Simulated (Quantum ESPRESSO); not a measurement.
Consider YB2 (P6/mmm).

```
Y B
1.0
     3.30420    0.00000    0.00000
    -1.65210    2.86152    0.00000
     0.00000    0.00000    3.84650
Y B
1 2
Direct
  0.00000 0.00000 0.00000
  0.66667 0.33333 0.50000
  0.33333 0.66667 0.50000
```

Absorber: atom 2, with 3 B at 1.91 Å (trigonal planar, site symmetry -6m2). Method: Quantum ESPRESSO XSpectra, LDA, excited-electron core hole (neutral cell), 18-atom cell with 5.7 Å between holes, 6×6×4 k points, dipole transitions, Lorentzian half width 0.3 eV up to 4 eV, rising linearly to 2.5 eV at 25 eV.

Question: Where do the maxima of the B K edge fall?

Main maxima up to 24 eV above the zero (height): 2.4 eV (0.93), 3.2 eV (0.94), 6.7 eV (1.90) and 23.1 eV (0.67). A K edge sees empty p states on the absorber. The total-energy difference is 189.96 eV. One term is added: -5.56 eV, since the hole is spin-paired here and a spin-polarised one costs that much less in the free atom (computed apart). The photon energy is then 184.40 eV. The functional leaves an error in such absolute values: in the free atom LDA prices this hole 2.2 eV below PBE (computed apart), and PBE is itself good to a few eV.

The B K spectrum (energy from the energy zero of the input (xe0, at the border of filled and empty states); intensity scaled to a mean of 1 over the first 20 eV; the points at xe0, where the cut of filled states can leave a spike, are interpolated; polarised curves are means over the symmetry-equivalent atoms):

```csv
E (eV),isotropic,ε ⊥ c,ε ∥ c
-2.00,0.03,0.03,0.04
-1.25,0.04,0.04,0.05
-0.50,0.07,0.06,0.10
0.25,0.24,0.18,0.37
1.00,0.28,0.20,0.45
1.75,0.43,0.31,0.67
2.50,0.93,0.71,1.35
3.25,0.93,1.01,0.78
4.00,1.01,1.12,0.80
4.75,1.27,1.29,1.24
5.50,1.58,1.49,1.75
6.25,1.82,1.69,2.07
7.00,1.85,1.80,1.96
7.75,1.66,1.66,1.66
8.50,1.61,1.77,1.28
9.25,1.58,1.88,0.97
10.00,1.50,1.81,0.89
10.75,1.38,1.64,0.87
11.50,1.16,1.34,0.80
12.25,1.03,1.19,0.70
13.00,0.93,1.09,0.60
13.75,0.83,0.98,0.54
14.50,0.75,0.86,0.52
15.25,0.69,0.76,0.54
16.00,0.63,0.66,0.57
16.75,0.58,0.57,0.59
17.50,0.54,0.51,0.62
18.25,0.53,0.47,0.65
19.00,0.53,0.45,0.68
19.75,0.54,0.46,0.71
20.50,0.57,0.49,0.74
21.25,0.61,0.53,0.77
22.00,0.65,0.57,0.79
22.75,0.67,0.60,0.80
23.50,0.67,0.61,0.78
24.25,0.65,0.60,0.74
25.00,0.62,0.58,0.69
25.75,0.59,0.56,0.64
26.50,0.56,0.54,0.60
27.25,0.54,0.52,0.57
28.00,0.53,0.52,0.55
28.75,0.53,0.52,0.55
29.50,0.53,0.51,0.56
30.25,0.53,0.50,0.58
31.00,0.53,0.50,0.58
31.75,0.52,0.50,0.58
```

The holes are only 5.7 Å apart, so the shape is probably not converged with cell size; no larger cell was run here. Lifetime broadening is put in by hand, and intensities beyond about 20 eV depend on it and on the partial waves; weight that the partial waves miss at high energy is lost. The structure is a published determination, not relaxed.

Measured cost of the runs behind these results (LDA, YB2, cutoff 57 Ry), on shared hosts:

| program | run | atoms | k-mesh | core hole | hardware | wall time |
| --- | --- | --- | --- | --- | --- | --- |
| Quantum ESPRESSO's pw.x | SCF | 3 | 9×9×7 | – | 4 MPI ranks of Arm Neoverse V1 | 5 s |
| Quantum ESPRESSO's pw.x | SCF | 18 | 5×5×4 | XCH | 4 MPI ranks of Arm Neoverse V1 | 99 s |
| Quantum ESPRESSO's xspectra.x | a stored spectrum broadened anew | 18 | 6×6×4 | XCH | 1 thread of Arm Neoverse V1 | 4.8 s |

Each time is that of one step. Some steps read the files of earlier runs, which need not all be listed here.

[Banner, clock and machine lines of the logs are left out without a mark of their own.]

[Logs are printed without paths, hosts, clocks, repeated set-up lines and the standing remarks that a program may print on its own settings, such as how far it seeks lower states.]

[Hosts, paths, dates, database ids (printed as entryN), source tags and the programs' standing remarks are cut or masked in the printed files.]

[Lists of maxima count a maximum above −3 eV only where it reaches 4 % of the highest in the window and stands out from its surroundings by 2 % of it (1.5 % where it reaches 55 %); shoulders and weaker maxima are passed over, and of the rest the first, up to two pre-edge ones and the few strongest are named.]

[This study's Quantum ESPRESSO runs used version 7.5.]
